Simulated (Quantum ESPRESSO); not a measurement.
# BaCoS2: which magnetic order is lowest, part 2 of 3

Aim: find out which collinear order of BaCoS2 costs least.

Quantum ESPRESSO 7.5; PBEsol with U = 3.5 eV on Co d (ortho-atomic projectors); plane waves with GBRV 1.5 PBEsol potentials, no spin-orbit coupling.

So far, absolute magnetization (μB): step 2 (start 1: ferro ++) 5.84.

## 3. Run 2, typed as antiferro +−

Contents of pw.in:

```
&CONTROL
  calculation = 'scf'
  prefix = 'pwscf'
  outdir = './tmp'
  pseudo_dir = './pseudo'
  disk_io = 'nowf'
/
&SYSTEM
  ibrav = 0
  celldm(1) = 8
  nat = 8
  ntyp = 4
  ecutwfc = 40
  ecutrho = 280
  nbnd = 51
  occupations = 'smearing'
  smearing = 'fd'
  degauss = 0.00367493
  nspin = 2
  starting_magnetization(1) = 0
  starting_magnetization(2) = 0.1765
  starting_magnetization(3) = -0.1765
  starting_magnetization(4) = 0
/
&ELECTRONS
  conv_thr = 1.6d-08
  electron_maxstep = 150
  mixing_beta = 0.3
/
ATOMIC_SPECIES
Ba    137.3270 ba_pbesol_v1.uspp.F.UPF
Co1    58.9332 co_pbesol_v1.2.uspp.F.UPF
Co2    58.9332 co_pbesol_v1.2.uspp.F.UPF
S      32.0600 s_pbesol_v1.4.uspp.F.UPF
CELL_PARAMETERS alat
   0.7607683054095   -0.7668272397966    0.0000000000000
   0.7607683054095    0.7668272397966    0.0000000000000
   0.0000000000000    0.0000000000000    2.1119106737286
ATOMIC_POSITIONS crystal
Ba      0.7500000000    0.2500000000    0.1981000000
Ba      0.2500000000    0.7500000000    0.8019000000
Co1     0.7500000000    0.2500000000    0.5932000000
Co2     0.2500000000    0.7500000000    0.4068000000
S       0.7500000000    0.2500000000    0.8496000000
S       0.2500000000    0.7500000000    0.1504000000
S       0.7500000000    0.7500000000    0.5000000000
S       0.2500000000    0.2500000000    0.5000000000
K_POINTS automatic
4 4 2 0 0 0
HUBBARD {ortho-atomic}
U Co1-3d 3.5000
U Co2-3d 3.5000
```

Launch:

```bash
OMP_NUM_THREADS=1 mpirun -n 4 pw.x -nk 4 -in pw.in > pw.out
```

Output:

```text
[banner, memory and clock lines left out]
Program PWSCF v.7.5 starts

     Message from routine setup:
     using ibrav=0 with symmetry is DISCOURAGED, use correct ibrav instead

     bravais-lattice index     =            0
     lattice parameter (alat)  =       8.0000  a.u.
     unit-cell volume          =    1261.6109 (a.u.)^3
     number of atoms/cell      =            8
     number of atomic types    =            4
     number of electrons       =        78.00
     number of Kohn-Sham states=           51
     kinetic-energy cutoff     =      40.0000  Ry
     charge density cutoff     =     280.0000  Ry
     scf convergence threshold =      1.6E-08
     mixing beta               =       0.3000
     number of iterations used =            8  plain     mixing
     Exchange-correlation= SLA  PW   PSX  PSC
                           (   1   4  10   8   0   0   0)
     Hubbard projectors: ortho-atomic
     Hubbard parameters of DFT+U (Dudarev formulation) in eV:
     U(Co1-3d) =  3.5000
     U(Co2-3d) =  3.5000

     Internal variables: lda_plus_u =T, lda_plus_u_kind = 0

     Internal variables: orbital_resolved =F, hub_pot_fix =F, apply_U = F

     celldm(1)=   8.000000  celldm(2)=   0.000000  celldm(3)=   0.000000
     celldm(4)=   0.000000  celldm(5)=   0.000000  celldm(6)=   0.000000

     crystal axes: (cart. coord. in units of alat)
               a(1) = (   0.760768  -0.766827   0.000000 )
               a(2) = (   0.760768   0.766827   0.000000 )
               a(3) = (   0.000000   0.000000   2.111911 )

     reciprocal axes: (cart. coord. in units 2 pi/alat)
               b(1) = (  0.657230 -0.652037  0.000000 )
               b(2) = (  0.657230  0.652037 -0.000000 )
               b(3) = ( -0.000000  0.000000  0.473505 )

     PseudoPot. # 1 for Ba read from file:
     ba_pbesol_v1.uspp.F.UPF
     Pseudo is Ultrasoft + core correction, Zval = 10.0

     PseudoPot. # 2 for Co read from file:
     co_pbesol_v1.2.uspp.F.UPF
     Pseudo is Ultrasoft + core correction, Zval = 17.0

     PseudoPot. # 3 for Co read from file:
     co_pbesol_v1.2.uspp.F.UPF
     Pseudo is Ultrasoft + core correction, Zval = 17.0

     PseudoPot. # 4 for S  read from file:
     s_pbesol_v1.4.uspp.F.UPF
     Pseudo is Ultrasoft + core correction, Zval =  6.0

     atomic species   valence    mass     pseudopotential
     Ba               10.00   137.32700     Ba( 1.00)
     Co1              17.00    58.93320     Co( 1.00)
     Co2              17.00    58.93320     Co( 1.00)
     S                 6.00    32.06000     S ( 1.00)

     Starting magnetic structure
     atomic species   magnetization
     Ba              0.000
     Co1             0.176
     Co2            -0.176
     S               0.000

      4 Sym. Ops. (no inversion) found ( 2 have fractional translation)

   Cartesian axes

     site n.     atom                  positions (alat units)
         1        Ba     tau(   1) = (   0.7607683  -0.3834136   0.4183695  )
         2        Ba     tau(   2) = (   0.7607683   0.3834136   1.6935412  )
         3        Co1    tau(   3) = (   0.7607683  -0.3834136   1.2527854  )
         4        Co2    tau(   4) = (   0.7607683   0.3834136   0.8591253  )
         5        S      tau(   5) = (   0.7607683  -0.3834136   1.7942793  )
         6        S      tau(   6) = (   0.7607683   0.3834136   0.3176314  )
         7        S      tau(   7) = (   1.1411525  -0.0000000   1.0559553  )
         8        S      tau(   8) = (   0.3803842   0.0000000   1.0559553  )

     number of k points=    14  Fermi-Dirac smearing, width (Ry)=  0.0037
                       cart. coord. in units 2pi/alat
        k(    1) = (   0.0000000   0.0000000   0.0000000), wk =   0.0312500
        k(    2) = (   0.0000000   0.0000000  -0.2367524), wk =   0.0312500
        k(    3) = (   0.1643076   0.1630093   0.0000000), wk =   0.1250000
        k(    4) = (   0.1643076   0.1630093  -0.2367524), wk =   0.1250000
        k(    5) = (  -0.3286152  -0.3260187   0.0000000), wk =   0.0625000
        [... 9 further k-points ...]

     Dense  grid:    99833 G-vectors     FFT dimensions: (  48,  48,  90)

     Smooth grid:    43153 G-vectors     FFT dimensions: (  36,  36,  72)

     Check: negative core charge=   -0.000011
     Generating pointlists ...
     new r_m :   0.3036 (alat units)  2.4288 (a.u.) for type    1
     new r_m :   0.2234 (alat units)  1.7869 (a.u.) for type    2
     new r_m :   0.2234 (alat units)  1.7869 (a.u.) for type    3
     new r_m :   0.2234 (alat units)  1.7869 (a.u.) for type    4

     Initial potential from superposition of free atoms

     starting charge      75.9722, renormalised to      78.0000

     negative rho (up, down):  9.954E-02 9.954E-02

     STARTING HUBBARD OCCUPATIONS:

     =================== HUBBARD OCCUPATIONS ===================
     ------------------------ ATOM    3 ------------------------
     Tr[ns(  3)] (up, down, total) =   5.00000  2.00000  7.00000
     Atomic magnetic moment for atom   3 =   3.00000
     [... lines left out ...]
     ------------------------ ATOM    4 ------------------------
     Tr[ns(  4)] (up, down, total) =   2.00000  5.00000  7.00000
     Atomic magnetic moment for atom   4 =  -3.00000
     [... lines left out ...]
     Number of occupied Hubbard levels =   14.0000

     Atomic wfc used for Hubbard projectors are orthogonalized

     Starting wfcs are   68 randomized atomic wfcs

     Self-consistent Calculation

     iteration #  1     ecut=    40.00 Ry     beta= 0.30
     Davidson diagonalization with overlap
     ethr =  1.00E-02,  avg # of iterations =  3.9

     =================== HUBBARD OCCUPATIONS ===================
     ------------------------ ATOM    3 ------------------------
     Tr[ns(  3)] (up, down, total) =   4.71888  1.27275  5.99163
     Atomic magnetic moment for atom   3 =   3.44614
     [... lines left out ...]
     ------------------------ ATOM    4 ------------------------
     Tr[ns(  4)] (up, down, total) =   1.27234  4.71942  5.99177
     Atomic magnetic moment for atom   4 =  -3.44708
     [... lines left out ...]
     Number of occupied Hubbard levels =   11.9834

     negative rho (up, down):  9.548E-02 9.548E-02

     total energy              =    -831.20148499 Ry
     estimated scf accuracy    <       6.60519370 Ry

     total magnetization       =     0.00 Bohr mag/cell
     absolute magnetization    =     7.40 Bohr mag/cell

     iteration #  2     ecut=    40.00 Ry     beta= 0.30
     Davidson diagonalization with overlap
     ethr =  8.47E-03,  avg # of iterations =  3.5

     negative rho (up, down):  9.461E-02 9.461E-02

     total energy              =    -831.80080787 Ry
     estimated scf accuracy    <      13.67517081 Ry

     total magnetization       =    -0.00 Bohr mag/cell
     absolute magnetization    =     1.38 Bohr mag/cell

     [... further iterations left out ...]

     iteration # 29     ecut=    40.00 Ry     beta= 0.30
     Davidson diagonalization with overlap
     ethr =  1.73E-10,  avg # of iterations =  2.0

     negative rho (up, down):  8.915E-02 8.916E-02

     total energy              =    -833.33644292 Ry
     estimated scf accuracy    <       0.00000005 Ry

     total magnetization       =     0.00 Bohr mag/cell
     absolute magnetization    =     5.52 Bohr mag/cell

     iteration # 30     ecut=    40.00 Ry     beta= 0.30
     Davidson diagonalization with overlap
     ethr =  6.31E-11,  avg # of iterations =  2.1

     negative rho (up, down):  8.916E-02 8.916E-02

     Magnetic moment per site  (integrated on atomic sphere of radius R)
     atom   1 (R=0.304)  charge=  7.3893  magn=  0.0027
     atom   2 (R=0.304)  charge=  7.3893  magn= -0.0027
     atom   3 (R=0.223)  charge= 14.9519  magn=  2.4205
     atom   4 (R=0.223)  charge= 14.9519  magn= -2.4206
     atom   5 (R=0.223)  charge=  3.7783  magn=  0.0532
     atom   6 (R=0.223)  charge=  3.7783  magn= -0.0532
     atom   7 (R=0.223)  charge=  3.7890  magn=  0.0000
     atom   8 (R=0.223)  charge=  3.7890  magn=  0.0000

     End of self-consistent calculation

     =================== HUBBARD OCCUPATIONS ===================
     ------------------------ ATOM    3 ------------------------
     Tr[ns(  3)] (up, down, total) =   4.92762  2.44275  7.37037
     Atomic magnetic moment for atom   3 =   2.48487
     [... lines left out ...]
     ------------------------ ATOM    4 ------------------------
     Tr[ns(  4)] (up, down, total) =   2.44275  4.92762  7.37037
     Atomic magnetic moment for atom   4 =  -2.48487
     [... lines left out ...]
     Number of occupied Hubbard levels =   14.7407

     [... lines left out ...]
     the Fermi energy is     9.1123 ev

!    total energy              =    -833.33644294 Ry
     estimated scf accuracy    <          6.6E-09 Ry
     smearing contrib. (-TS)   =      -0.00150549 Ry
     internal energy E=F+TS    =    -833.33493745 Ry

     The total energy is F=E-TS. E is the sum of the following terms:
     one-electron contribution =    -690.00945185 Ry
     hartree contribution      =     375.66603481 Ry
     xc contribution           =    -153.54538727 Ry
     ewald contribution        =    -365.59050443 Ry
     Hubbard energy            =       0.14437130 Ry

     total magnetization       =     0.00 Bohr mag/cell
     absolute magnetization    =     5.52 Bohr mag/cell

     convergence has been achieved in  30 iterations
```

It took 2.7 min on 4 MPI ranks of Arm Neoverse V1, shared host; peak memory 1.2 GiB; 11 min of CPU time.

Spin moment in the atom's sphere by atom:

```csv
atom,spin moment in the atom's sphere (μB)
Ba1,0.00
Ba2,0.00
Co3,2.42
Co4,-2.42
S5,0.05
S6,-0.05
S7,0.00
S8,0.00
```

Numbers from this step:

| Property | Result |
| --- | --- |
| smearing term TS | 0.02048 eV |
| magnetization | 0 μB |
| absolute magnetization | 5.519 μB |
| final state | antiferromagnetic |

## 4. The states side by side

An order is kept where moments of 0.15 μB or more survive with the typed signs; meshes match where a doubled cell samples the same k points as the first cell.

Orders:

```csv
start,final state,typed order kept,energy over the lowest (meV a seeded atom),largest site moment (μB),net moment (μB a cell of the first run),mesh matched,CPU time (s)
ferro ++,ferromagnetic,yes,13.58,2.433,5.75,yes,432.7
antiferro +-,antiferromagnetic,yes,0,2.421,0,yes,648.2
```

## 5. The lowest state again, with its states saved

pw.in: that of step 3 with these lines changed.

```diff
@@ -5,3 +5,3 @@
   pseudo_dir = './pseudo'
-  disk_io = 'nowf'
+  disk_io = 'low'
 /
@@ -14,3 +14,3 @@
   ecutrho = 280
-  nbnd = 51
+  nbnd = 55
   occupations = 'smearing'
```

Output:

```text
     [... lines left out ...]
Program PWSCF v.7.5 starts
     [... lines left out ...]
     number of atoms/cell      =            8
     [... lines left out ...]
     number of electrons       =        78.00
     number of Kohn-Sham states=           55
     kinetic-energy cutoff     =      40.0000  Ry
     charge density cutoff     =     280.0000  Ry
     scf convergence threshold =      1.6E-08
     [... lines left out ...]
      4 Sym. Ops. (no inversion) found ( 2 have fractional translation)
     [... lines left out ...]
     number of k points=    14  Fermi-Dirac smearing, width (Ry)=  0.0037
     [... lines left out ...]
     iteration # 33     ecut=    40.00 Ry     beta= 0.30
     [... lines left out ...]
     Magnetic moment per site  (integrated on atomic sphere of radius R)
     atom   1 (R=0.304)  charge=  7.3893  magn=  0.0027
     atom   2 (R=0.304)  charge=  7.3893  magn= -0.0026
     atom   3 (R=0.223)  charge= 14.9518  magn=  2.4208
     atom   4 (R=0.223)  charge= 14.9520  magn= -2.4203
     atom   5 (R=0.223)  charge=  3.7783  magn=  0.0532
     atom   6 (R=0.223)  charge=  3.7783  magn= -0.0532
     atom   7 (R=0.223)  charge=  3.7889  magn=  0.0001
     atom   8 (R=0.223)  charge=  3.7889  magn=  0.0001
     [... lines left out ...]
     Tr[ns(  3)] (up, down, total) =   4.92765  2.44252  7.37017
     [... lines left out ...]
     Tr[ns(  4)] (up, down, total) =   2.44303  4.92759  7.37061
     [... lines left out ...]
     the Fermi energy is     9.1123 ev
!    total energy              =    -833.33644292 Ry
     estimated scf accuracy    <       0.00000001 Ry
     smearing contrib. (-TS)   =      -0.00150644 Ry
     [... lines left out ...]
     total magnetization       =     0.00 Bohr mag/cell
     absolute magnetization    =     5.52 Bohr mag/cell
     convergence has been achieved in  33 iterations
```

Run time: 3 min. Hardware: 4 MPI ranks; peak memory 1.2 GiB; 12 min of CPU time.

Read from the output:

* smearing term TS: 0.02050 eV
* magnetization: 0 μB
* absolute magnetization: 5.519 μB
* final state: antiferromagnetic
* largest moment: 2.421 μB

(Continued in part 3 of 3.)

[Logs and program files are shortened in this print: banners, set-up blocks, solver, clock and traceback lines can be left out without a mark of their own.]

[Logs are printed without paths, hosts, clocks, repeated set-up lines and the standing remarks that a program may print on its own settings, such as how far it seeks lower states.]

[Hosts, paths, dates, database ids (printed as entryN), source tags and the programs' standing remarks are cut or masked in the printed files.]

[Where a cell is said to come from a database of computed structures, the database is the Materials Project.]
